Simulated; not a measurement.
# Si3N4 (P6_3/m): a band-gap study from PBE to G0W0 at the band limit

Aim: a best estimate of the quasiparticle gap of Si3N4 (P6_3/m), with each correction and its cost laid out.

Calculated with an electronic-structure code; density functionals, hybrids, G0W0, plane waves, PAW.

### Step 1. Set-up

It takes space group P6_3/m (No. 176, hexagonal). The conventional cell has a = 7.604 Å, b = 7.604 Å, c = 2.906 Å, α = 90.00°, β = 90.00°, γ = 120.00°. Si has 4 N at 1.73 to 1.74 Å nearest. Nearest to N lie 3 Si at 1.74 Å. Nearest to N lie 3 Si at 1.73 Å. Farther neighbours and most contacts between anions are not listed.

Structure file:

```xyz
14
Lattice="7.6044 0.0000 0.0000 -3.8022 6.5856 0.0000 0.0000 0.0000 2.9063" Properties=species:S:1:pos:R:3 pbc="T T T"
Si    5.1801    1.1496    0.7266
Si    1.5945    5.0609    2.1797
Si    4.0188    3.9113    0.7266
Si   -1.3779    5.4360    2.1797
Si    2.2077    1.5247    0.7266
Si   -0.2166    2.6743    2.1797
N    -1.0237    2.1748    0.7266
N     5.2091    0.2009    2.1797
N     2.4306    4.6116    0.7266
N     4.8259    4.4108    2.1797
N    -1.4069    6.3847    0.7266
N     1.3716    1.9740    2.1797
N     3.8022    2.1952    0.7266
N     0.0000    4.3904    2.1797
```

The cell and positions come from the Crystallography Open Database and are kept as given unless a step says otherwise.

### Step 2. PBE bands

Levels along a band path, at the cheap level, show where the edges lie and whether the meshes to come will hold them.

This step: DFT, PBE, plane waves, PAW; PAW set soft_1.

input.yaml

```yaml
crystal:
  lattice:
    - [7.6044, 0.0, 0.0]
    - [-3.8022, 6.5856035805, 0.0]
    - [0.0, 0.0, 2.9063]
  atoms:
    - { symbol: Si, position: [0.768477, 0.174557, 0.25] }
    - { symbol: Si, position: [0.59392, 0.768477, 0.75] }
    - { symbol: Si, position: [0.825443, 0.59392, 0.25] }
    - { symbol: Si, position: [0.231523, 0.825443, 0.75] }
    - { symbol: Si, position: [0.40608, 0.231523, 0.25] }
    - { symbol: Si, position: [0.174557, 0.40608, 0.75] }
    - { symbol: "N", position: [0.0305, 0.33024, 0.25] }
    - { symbol: "N", position: [0.70026, 0.0305, 0.75] }
    - { symbol: "N", position: [0.66976, 0.70026, 0.25] }
    - { symbol: "N", position: [0.9695, 0.66976, 0.75] }
    - { symbol: "N", position: [0.29974, 0.9695, 0.25] }
    - { symbol: "N", position: [0.33024, 0.29974, 0.75] }
    - { symbol: "N", position: [0.6666666667, 0.3333333333, 0.25] }
    - { symbol: "N", position: [0.3333333333, 0.6666666667, 0.75] }
kpoints:
  mp_grid: { grid: [6, 6, 8] }
  band_path:
    path:
      - [[0.0, 0.0, 0.0], [0.5, 0.0, 0.0], [0.33333333, 0.33333333, 0.0], [0.0, 0.0, 0.0], [0.0, 0.0, 0.5], [0.5, 0.0, 0.5], [0.33333333, 0.33333333, 0.5], [0.0, 0.0, 0.5]]
      - [[0.5, 0.0, 0.5], [0.5, 0.0, 0.0]]
      - [[0.33333333, 0.33333333, 0.5], [0.33333333, 0.33333333, 0.0]]
    npoints: 10
hamiltonian:
  xc: pbe
  pseudopotentials: { kind: paw, paw: { folder: soft_1 } }
scf:
  occupations: { method: fermi_dirac, width: 0.02 }
  n_extra_bands: 8
output:
  eigenvalues: true
  forces: true
  stress: true
  write_density: true
  write_potential: true
  elf: true
  volumetric_format: npy
```

On the command line:

```bash
$ dft run input.yaml --threads 2 --pin off --max-ram 73728MiB --backend cuda --events-out ev --progress --plain --runs-dir out --devices 1 --max-vram 13GiB
```

Numbers of over 12 decimals in the logs are rounded to 6 here.

What it wrote:

```text
scf.n_extra_bands = 8 over 32 filled bands (N_el = 64.0): the run solves 40 bands
GPUs: using 1 of 1 available (devices: 1).
Engine: dft, x86_64-unknown-linux-gnu
Pseudopotentials: kind: paw
Pseudopotential: Si, paw, valence charge 4, recommended cutoff 420 eV (normal), soft_1/Si.paw
Pseudopotential: N, paw, valence charge 5, recommended cutoff 420 eV (normal), soft_1/N.paw
Functional definition: PBE
  parameter kappa = 0.804
  parameter beta = 0.066725
  exchange = pbe_x(kappa = kappa, mu = beta*pi^2/3)
  correlation = pbe_c(beta = beta)
device memory: the entry about to start is reckoned to put 3.8 GiB on a device that reports 78.5 GiB free (of which the cap on the GPU budget leaves the run 13.0 GiB)
GPU FFT provider: cuFFT
GPU libraries: cuBLAS 13.8.2, cuFFT 12.4.0, cuSOLVER 12.3.4
Crystal: 14 atoms, lattice volume = 145.546 Å³
Basis set: ecut = 420 eV, 2823 PW (Γ), exchange–correlation on 108×108×40 points (8 copies of the dense FFT grid, shifted against one another)
Bands: 40, of which v1, the nominal top of the filled ones, is band 32 counted from 1 (31 counted from 0)
Symmetry: 12 space group operations
Space group: P63/m (ITA 176), of the structure as read, at distance tolerance 5.3e-5 Å
k-points: 40 of 288
Non-local potential: Si, projectors of the file, l = 0: 2, l = 1: 2, l = 2: 1
Non-local potential: N, projectors of the file, l = 0: 2, l = 1: 2, l = 2: 1
PAW form: soft (Blöchl's): semilocal exchange-correlation on the pseudo side does not see the compensation charge
PAW one-centre angular grid: Si, 110 points (default); XC on 64 Gauss nodes
PAW one-centre angular grid: N, 110 points (default); XC on 64 Gauss nodes
Initial density: superposition of atomic densities (chi_scale 0.1, normalization cell, long waves kept (reshape's long-wave potential 0.02 eV rms))
Initial wavefunctions: pseudopotential atomic-orbital guess
GPU buffer pool allocated for 58320 grid points (all kernels)
GPU transforms: local potential and band sums: pruned to the plane-wave sphere, on 54×54×20
Functional: x = pbe(κ = 0.804, μ = 0.219515), c = pbe(β = 0.066725)
SCF iter   1: F=—  HF=-6913.319779 eV  |F-HF|=—  |Δ(HF+E_count)|=         —  Δρ=1.57e-1  dr2=3.72e1  ethr=3.10e-3  ⟨swp⟩=9.6  Hψ=8612  notcnv=0
preconditioner: auto → Resta (q_TF=auto, 2.379 Å⁻¹)  ε∞=3.8  [insulator: Δε(μ)=6.028 eV  Ē_g=14.665 eV  σ=0.020 eV  W_gap=1.00  n_scr=32 (ndim 8)  ℏωp=24.6 eV  f_vac=0.009  D(μ)=0.00/eV (n_scr^D=0)  ε∞_Penn≈3.8]
SCF iter   2: F=—  HF=-6902.067466 eV  |F-HF|=—  |Δ(HF+E_count)|=    1.13e1  Δρ=4.98e-2  dr2=2.20e0  ethr=3.10e-3  ⟨swp⟩=3.8  Hψ=4731  notcnv=0  defer=80
SCF iter   3: F=—  HF=-6901.781375 eV  |F-HF|=—  |Δ(HF+E_count)|=   2.86e-1  Δρ=2.49e-2  dr2=5.08e-1  ethr=3.10e-3  ⟨swp⟩=2.0  Hψ=2069  notcnv=0  defer=80
SCF iter   4: F=—  HF=-6901.765116 eV  |F-HF|=—  |Δ(HF+E_count)|=   1.63e-2  Δρ=2.23e-3  dr2=9.47e-3  ethr=7.94e-4  ⟨swp⟩=2.5  Hψ=1783  notcnv=0  defer=80
SCF iter   5: F=—  HF=-6901.773254 eV  |F-HF|=—  |Δ(HF+E_count)|=   8.14e-3  Δρ=1.53e-3  dr2=3.46e-3  ethr=1.48e-5  ⟨swp⟩=3.5  Hψ=3414  notcnv=0  defer=80
SCF iter   6: F=—  HF=-6901.773255 eV  |F-HF|=—  |Δ(HF+E_count)|=   1.41e-6  Δρ=4.38e-4  dr2=3.28e-4  ethr=5.41e-6  ⟨swp⟩=2.4  Hψ=2856  notcnv=0  defer=80
SCF iter   7: F=—  HF=-6901.773445 eV  |F-HF|=—  |Δ(HF+E_count)|=   1.90e-4  Δρ=9.59e-5  dr2=2.09e-5  ethr=5.13e-7  ⟨swp⟩=2.0  Hψ=2871  notcnv=0  defer=80
SCF iter   8: F=—  HF=-6901.773300 eV  |F-HF|=—  |Δ(HF+E_count)|=   1.46e-4  Δρ=2.33e-5  dr2=9.34e-7  ethr=3.27e-8  ⟨swp⟩=2.0  Hψ=2934  notcnv=0  defer=80
SCF iter   9: F=-6901.773302 eV  HF=-6901.773302 eV  |F-HF|=3.06e-8  |Δ(HF+E_count)|=   2.19e-6  Δρ=3.32e-6  dr2=1.44e-8  ethr=1.56e-10  ⟨swp⟩=21.2  Hψ=15499  notcnv=0
SCF 1 converged in 9 iterations: F = -6901.773302 eV  dr2 = 1.44e-8
[...]
device memory: the entry about to start is reckoned to put 1.6 GiB on a device that reports 68.3 GiB free (of which the cap on the GPU budget leaves the run 13.0 GiB)
NSCF: frozen V_eff on 93 k-points
SCF converged after 9 iterations
Free energy (F): -6901.773302 eV
Harris-Foulkes:  -6901.773302 eV  (|F-HF|=3.06e-8)
Internal energy: -6901.773302 eV  (E = F + TS)
E sigma→0 (E₀):  -6901.773302 eV
Fermi energy:    10.455246 eV
--- Per-component energies (eV) ---
  E_band       = 63.664656
  E_kinetic    = 1336.089886
  E_local      = -2029.849319  (includes V_loc(G=0)·N_el)
  E_nonlocal   = 405.761607
  E_hartree    = 718.923536
  E_xc         = -828.786198
  E_vxc        = -908.741552  (∫ρ·V_xc dr)
  E_paw        = -4098.967889  (= ΣΔE_a)
  E_vpaw       = -177.450926  (= ΣTr[D̂ρ^β])
  E_aug_tail   = 0.007443  (compensation charges beyond the density's cutoff)
  E_ewald      = -2404.952369
  E_smearing   = -0.000000  (= −TS)
  E_closure    = -0.000000  (closes the sum)
  Σ components = -6901.773302   (vs F -6901.773302, Δ=0.00e0)
--- Forces (eV/Å), atoms counted from 1 ---
  atom   1  Si    -0.02579105     0.00371796    -0.00000000
  atom   2  Si    -0.01611537    -0.02047672     0.00000000
  atom   3  Si     0.00967568    -0.02419468     0.00000000
  atom   4  Si     0.02579105    -0.00371796     0.00000000
  atom   5  Si     0.01611537     0.02047672    -0.00000000
  atom   6  Si    -0.00967568     0.02419468    -0.00000000
  atom   7  N     -0.01913362    -0.04170167     0.00000000
  atom   8  N      0.02654789    -0.03742103     0.00000000
  atom   9  N      0.04568151     0.00428063     0.00000000
  atom  10  N      0.01913362     0.04170167    -0.00000000
  atom  11  N     -0.02654789     0.03742103    -0.00000000
  atom  12  N     -0.04568151    -0.00428063    -0.00000000
  atom  13  N      0.00000000    -0.00000000    -0.00000000
  atom  14  N     -0.00000000     0.00000000     0.00000000
  max |Σ_I F_I| component: 6.07e-18 eV/Å
--- Stress (GPa, compression-positive) ---
        5.495584       0.000002       0.000000
       -0.000002       5.495584       0.000000
        0.000000       0.000000       5.618006
  P = ⅓ Tr σ = 5.5364 GPa (55.364 kbar)
--- Band table (eV; the first three rows and the last of 40) ---
  k-point 0: bands = [... 28 lower, 7.0062, 7.8339, 7.8925, 8.0987, 12.6201, 13.0358, 13.1907, 13.1907, ... 4 higher]
  k-point 1: bands = [... 28 lower, 7.0359, 7.2088, 7.3952, 8.2785, 13.6569, 13.7512, 14.0454, 14.0454, ... 4 higher]
  k-point 2: bands = [... 28 lower, 6.7145, 6.9681, 6.9681, 8.2227, 13.9975, 13.9975, 14.8643, 15.0379, ... 4 higher]
  k-point 39: bands = [... 28 lower, 6.8861, 6.8861, 7.1763, 7.1763, 13.3283, 13.3283, 14.1445, 14.1445, ... 4 higher]
```

Run time: 11 s. Hardware: 1 × NVIDIA H100 80GB HBM3 (shared by 6 runs) with 2 threads of AMD EPYC 7R13 (Zen 3), shared host; peak memory 0.99 GiB.

Reading the cycles: dr2 is the Hartree energy of the density residual (eV), the measure of convergence; HF is the Harris–Foulkes estimate of the energy, which meets the free energy F at convergence.

This step gave:

| Property | Result |
| --- | --- |
| pressure | 5.536 GPa |
| filled bands | 32 |
| gap | 4.327 eV |
| valence top at | k = (0.000, 0.000, 0.150) |
| conduction bottom at | Γ |
| least direct gap | 4.521 eV |

The gap is indirect, with the least direct gap 0.19 eV higher. The pressure of 6 GPa says that this functional would expand the cell; it is kept.

The electronic bands at the labelled points (eV, zero at the top of the highest nominally filled band):

```
    point  band 29  band 30  band 31  band 32  band 33  band 34  band 35  band 36
        Γ    -1.29    -0.46    -0.40    -0.19     4.33     4.74     4.90     4.90
  halfway    -1.34    -0.57    -0.40    -0.21     4.47     4.77     4.93     5.05
        M    -1.36    -0.78    -0.33    -0.25     4.62     4.72     4.88     5.29
  halfway    -1.36    -0.89    -0.31    -0.26     4.68     4.76     4.88     5.37
        K    -1.15    -1.15    -0.28    -0.28     4.70     4.85     4.85     5.57
  halfway    -1.41    -0.63    -0.39    -0.22     4.51     4.83     4.84     5.13
        Γ    -1.29    -0.46    -0.40    -0.19     4.33     4.74     4.90     4.90
  halfway    -1.58    -1.32    -1.32    -0.07     5.70     5.70     6.57     6.74
        A    -1.63    -1.63    -1.34    -1.34     4.72     4.72     4.72     4.72
  halfway    -1.58    -1.58    -1.16    -1.16     4.76     4.76     5.15     5.15
        L    -1.51    -1.51    -1.05    -1.05     4.80     4.80     5.86     5.86
  halfway    -1.46    -1.46    -1.08    -1.08     4.90     4.90     5.90     5.90
        H    -1.41    -1.41    -1.12    -1.12     5.04     5.04     5.85     5.85
  halfway    -1.56    -1.56    -1.14    -1.14     4.79     4.79     5.25     5.25
        A    -1.63    -1.63    -1.34    -1.34     4.72     4.72     4.72     4.72
jump to L    -1.51    -1.51    -1.05    -1.05     4.80     4.80     5.86     5.86
  halfway    -1.49    -1.32    -0.96    -0.61     5.33     5.43     6.13     6.30
        M    -1.36    -0.78    -0.33    -0.25     4.62     4.72     4.88     5.29
jump to H    -1.41    -1.41    -1.12    -1.12     5.04     5.04     5.85     5.85
  halfway    -1.64    -1.31    -0.86    -0.86     5.29     5.71     5.71     6.39
        K    -1.15    -1.15    -0.28    -0.28     4.70     4.85     4.85     5.57
```

Electrostatic potential energy in the ab plane at fractional z = 0.250, with atoms of Si and N within 0.2 Å of it. With pseudopotentials it is smooth inside the atoms' cores, unlike the true potential.

Values in eV, 11 rows by 16 columns, each cell a mean:
```
 13  13  12  -7 -34 -25   4  13  12  10   9  10  11  13  13  13
 12  12  10   3  -1   8  12  12  11   9   9   9  11  13  13  12
  9  10   9   9  10  12  13  11   9   4 -15 -26  -5   6   3   5
  8  10  11  11  13  13  13  12  10 -11 -34 -25 -12 -19 -24  -7
 11  12  12  12  12  12  12  12  12   6   1  -9 -21  -9 -20   1
 12  11  10  10  10  11  12  12  12  11   7  -7 -17 -10   4  10
-15 -22   0   8   9  10   7   3   4   4 -14 -26  -5   8  10   6
-35 -19   7  10   8  -3 -18 -23 -14 -16 -35 -25  -7  -8  -2 -20
  3  11  12  10  -1 -23  -9 -20  -5   1  -5 -17 -14 -23  -9   0
 13  13  12   9  -1 -16 -13   1   9   7  -9 -24 -17 -14   6  12
 13  13  13   9 -11 -26  -7  11  12   8   1  -5   1   8  12  13
```
Columns run along a (7.6 Å; values clipped at the 3rd and 97th percentile), rows up along b (7.6 Å). Atoms in or near the plane, at fractional coordinates: Si at (0.77, 0.17), Si at (0.83, 0.59), Si at (0.41, 0.23), N at (0.03, 0.33), N at (0.67, 0.70), N at (0.30, 0.97), N at (0.67, 0.33).

ELF in the ab plane at fractional z = 0.250, with atoms of Si and N within 0.2 Å of it. It is the smooth field of the valence electrons, not physical close to the nuclei.

Ten even steps from '_' (0.00) to '@' (0.88), each cell a mean:
```
____--##@@**..**@@**..____..______________
____--##%%****%%##::____________......____
____::**%%%%##**::________..::==++++--..__
____..==****==..________::==##%%%%##==..__
______..::..__________..++%%##%%@@%%==....
..____________________==##**::**@@##--::::
..__________________..**%%==--%%@@++..::::
..__________________--##@@%%@@@@**--::::::
____________________--##@@%%%%**::--::::::
__......____________::==++====------......
--****==::____________....::++%%%%**::____
%%@@%%##==..____________::++%%@@@@**::..==
%%##%%##==..____......--**##**##%%++..--%%
--::####::____::::::--##@@++..**%%==--##%%
--**%%==..__..::::..++@@@@==++@@%%--**@@%%
%%%%**..__..::::----**@@%%%%@@@@==--%%@@@@
%%**::____..::..--::==****%%%%==----##@@@@
++::____..::--==++==::::--==::::--::==****
..______::++%%@@@@**::__..::..::....::::::
______..++%%@@@@@@##--__..::::::::..______
____..++%%@@++**@@##::__..::::::..________
```
Columns run along a (7.6 Å), rows up along b (7.6 Å). Atoms in or near the plane, at fractional coordinates: Si at (0.77, 0.17), Si at (0.83, 0.59), Si at (0.41, 0.23), N at (0.03, 0.33), N at (0.67, 0.70), N at (0.30, 0.97), N at (0.67, 0.33).

### Step 3. LDA

A second semilocal functional shows how much of the gap hangs on that choice alone.

This step: DFT, LDA, plane waves, PAW; PAW set soft_1.

input.yaml, as its differences from that of step 2:

```diff
@@ -24,11 +24,15 @@
     path:
-      - [[0.0, 0.0, 0.0], [0.5, 0.0, 0.0], [0.33333333, 0.33333333, 0.0], [0.0, 0.0, 0.0], [0.0, 0.0, 0.5], [0.5, 0.0, 0.5], [0.33333333, 0.33333333, 0.5], [0.0, 0.0, 0.5]]
-      - [[0.5, 0.0, 0.5], [0.5, 0.0, 0.0]]
-      - [[0.33333333, 0.33333333, 0.5], [0.33333333, 0.33333333, 0.0]]
-    npoints: 10
+      - [0.0, 0.0, 0.0]
+      - [0.5, 0.0, 0.0]
+      - [0.33333333, 0.33333333, 0.0]
+      - [0.0, 0.0, 0.5]
+      - [0.5, 0.0, 0.5]
+      - [0.33333333, 0.33333333, 0.5]
+      - [0.0, 0.0, 0.15]
+    npoints: 1
 hamiltonian:
-  xc: pbe
-  pseudopotentials: { kind: paw, paw: { folder: soft_1 } }
+  xc: lda
+  pseudopotentials: { kind: paw, paw: { folder: soft_1 }, xc_functional: pbe }
 scf:
-  occupations: { method: fermi_dirac, width: 0.02 }
+  occupations: { method: fixed }
   n_extra_bands: 8
@@ -38,5 +42 @@
   stress: true
-  write_density: true
-  write_potential: true
-  elf: true
-  volumetric_format: npy
```

What it wrote:

```text
[...]
GPUs: using 1 of 1 available (devices: 1).
[...]
GPU FFT provider: cuFFT
GPU libraries: cuBLAS 13.8.2, cuFFT 12.4.0, cuSOLVER 12.3.4
Crystal: 14 atoms, lattice volume = 145.546 Å³
Basis set: ecut = 420 eV, 2823 PW (Γ)
Bands: 40, of which v1, the nominal top of the filled ones, is band 32 counted from 1 (31 counted from 0)
Symmetry: 12 space group operations
[...]
k-point 0: bands = [... 28 lower, 6.7037, 7.5441, 7.6167, 7.8151, 12.1677, 12.6132, 12.7718, 12.7718, ... 4 higher]
  k-point 1: bands = [... 28 lower, 6.7347, 6.9162, 7.0971, 7.9992, 13.1867, 13.2996, 13.6178, 13.6178, ... 4 higher]
  k-point 2: bands = [... 28 lower, 6.4038, 6.6667, 6.6667, 7.9421, 13.5512, 13.5512, 14.3067, 14.5792, ... 4 higher]
  k-point 39: bands = [... 28 lower, 6.5825, 6.5825, 6.8820, 6.8820, 12.8919, 12.8919, 13.6687, 13.6687, ... 4 higher]
[key lines of the parts left out:]
SCF converged after 9 iterations
Free energy (F): -6660.699867 eV
Fermi energy:    7.999230 eV
P = ⅓ Tr σ = -3.2659 GPa (-32.659 kbar)
```

It took 6.5 s on 1 × NVIDIA H100 80GB HBM3 (shared by 6 runs) with 2 threads; peak memory 0.96 GiB; 5.7 s of CPU time.

Numbers from this step:

* pressure: -3.266 GPa
* gap: 4.154 eV
* valence top at: k = (0.000, 0.000, 0.150)
* conduction bottom at: Γ
* least direct gap: 4.353 eV

The gap stands −0.17 eV against PBE.

### Step 4. PBEsol

This step: DFT, PBEsol, plane waves, PAW; PAW set soft_1.

input.yaml, as its differences from that of step 3:

```diff
@@ -33,3 +33,3 @@
 hamiltonian:
-  xc: lda
+  xc: pbesol
   pseudopotentials: { kind: paw, paw: { folder: soft_1 }, xc_functional: pbe }
@@ -42 +42,5 @@
   stress: true
+  write_density: true
+  write_potential: true
+  elf: true
+  volumetric_format: npy
```

What it wrote:

```text
[...]
GPUs: using 1 of 1 available (devices: 1).
[...]
GPU FFT provider: cuFFT
GPU libraries: cuBLAS 13.8.2, cuFFT 12.4.0, cuSOLVER 12.3.4
Crystal: 14 atoms, lattice volume = 145.546 Å³
Basis set: ecut = 420 eV, 2823 PW (Γ), exchange–correlation on 108×108×40 points (8 copies of the dense FFT grid, shifted against one another)
[...]
k-point 0: bands = [... 28 lower, 6.8988, 7.7352, 7.7998, 8.0054, 12.3935, 12.8257, 12.9886, 12.9886, ... 4 higher]
  k-point 1: bands = [... 28 lower, 6.9299, 7.1002, 7.2859, 8.1885, 13.4361, 13.5320, 13.8432, 13.8432, ... 4 higher]
  k-point 2: bands = [... 28 lower, 6.5963, 6.8598, 6.8598, 8.1311, 13.7700, 13.7700, 14.6188, 14.8144, ... 4 higher]
  k-point 39: bands = [... 28 lower, 6.7756, 6.7756, 7.0685, 7.0685, 13.1060, 13.1060, 13.8995, 13.8995, ... 4 higher]
[key lines of the parts left out:]
SCF converged after 9 iterations
Free energy (F): -6773.811417 eV
Fermi energy:    8.188498 eV
P = ⅓ Tr σ = 1.7929 GPa (17.929 kbar)
```

The job ended after 9.2 s (1 × NVIDIA H100 80GB HBM3 (shared by 6 runs) with 2 threads; peak memory 1 GiB).

This step gave:

```
pressure             : 1.793 GPa
gap                  : 4.190 eV
valence top at       : k = (0.000, 0.000, 0.150)
conduction bottom at : Γ
least direct gap     : 4.388 eV
```

The gap stands −0.14 eV against PBE.

### Step 5. HSE06

The screened hybrid is the usual rung above semilocal functionals: a quarter of exact exchange, cut off beyond a few ångström.

This step: DFT, HSE06, plane waves, PAW; PAW set soft_1.

input.yaml, as its differences from that of step 4:

```diff
@@ -21,3 +21,3 @@
 kpoints:
-  mp_grid: { grid: [6, 6, 8] }
+  mp_grid: { grid: [3, 3, 6] }
   band_path:
@@ -33,4 +33,4 @@
 hamiltonian:
-  xc: pbesol
-  pseudopotentials: { kind: paw, paw: { folder: soft_1 }, xc_functional: pbe }
+  xc: hse06
+  pseudopotentials: { kind: paw, paw: { folder: soft_1 } }
 scf:
@@ -40,4 +40,2 @@
   eigenvalues: true
-  forces: true
-  stress: true
   write_density: true
```

What it wrote:

```text
[...]
GPUs: using 1 of 1 available (devices: 1).
[...]
davidson cushion auto → on  (no smearing: the cushion is to keep the highest requested band from converging to the state above it; pin scf.eigensolver.cushion to override)
[...]
GPU FFT provider: cuFFT
GPU libraries: cuBLAS 13.8.2, cuFFT 12.4.0, cuSOLVER 12.3.4
Crystal: 14 atoms, lattice volume = 145.546 Å³
Basis set: ecut = 420 eV, 2823 PW (Γ)
[...]
Fermi energy:    7.375396 eV
[...]
--- Band table (eV; the first three rows and the last of 12) ---
  k-point 0: bands = [... 28 lower, 6.0288, 6.8737, 6.9391, 7.1511, 13.1395, 13.5324, 13.7620, 13.7620, ... 4 higher]
  k-point 1: bands = [... 28 lower, 6.0462, 6.0462, 6.1571, 7.3754, 14.5159, 14.8892, 14.8892, 15.0917, ... 4 higher]
  k-point 2: bands = [... 28 lower, 5.5379, 5.8431, 5.8431, 7.0140, 13.8872, 13.8872, 14.8314, 14.8314, ... 4 higher]
  k-point 11: bands = [... 28 lower, 5.8698, 5.8698, 6.1759, 6.1759, 13.8716, 13.8716, 14.6646, 14.6646, ... 4 higher]
[key lines of the parts left out:]
Free energy (F): -6905.129105 eV
```

Wall time 35 s (1 × NVIDIA H100 80GB HBM3 (shared by 6 runs) with 2 threads); peak memory 1.5 GiB.

Numbers from this step:

* gap: 5.764 eV
* valence top at: k = (0.000, 0.000, 0.167)
* conduction bottom at: Γ
* least direct gap: 5.988 eV

The gap stands +1.44 eV against PBE.

(Continued in part 2 of 4.)

[Paths, hosts, dates, memory and timing lines, banners, echoed tables and standing remarks are left out of the program output.]

[Logs are printed without paths, hosts, clocks, repeated set-up lines and the standing remarks that a program may print on its own settings, such as how far it seeks lower states.]

[Runs of the session that timed out or met a known fault of the program may be left out.]

[Cells called generated may have been cut or substituted from an entry of the Crystallography Open Database or the Materials Project.]

[Hosts, paths, dates, database ids (printed as entryN), source tags and the programs' standing remarks are cut or masked in the printed files.]
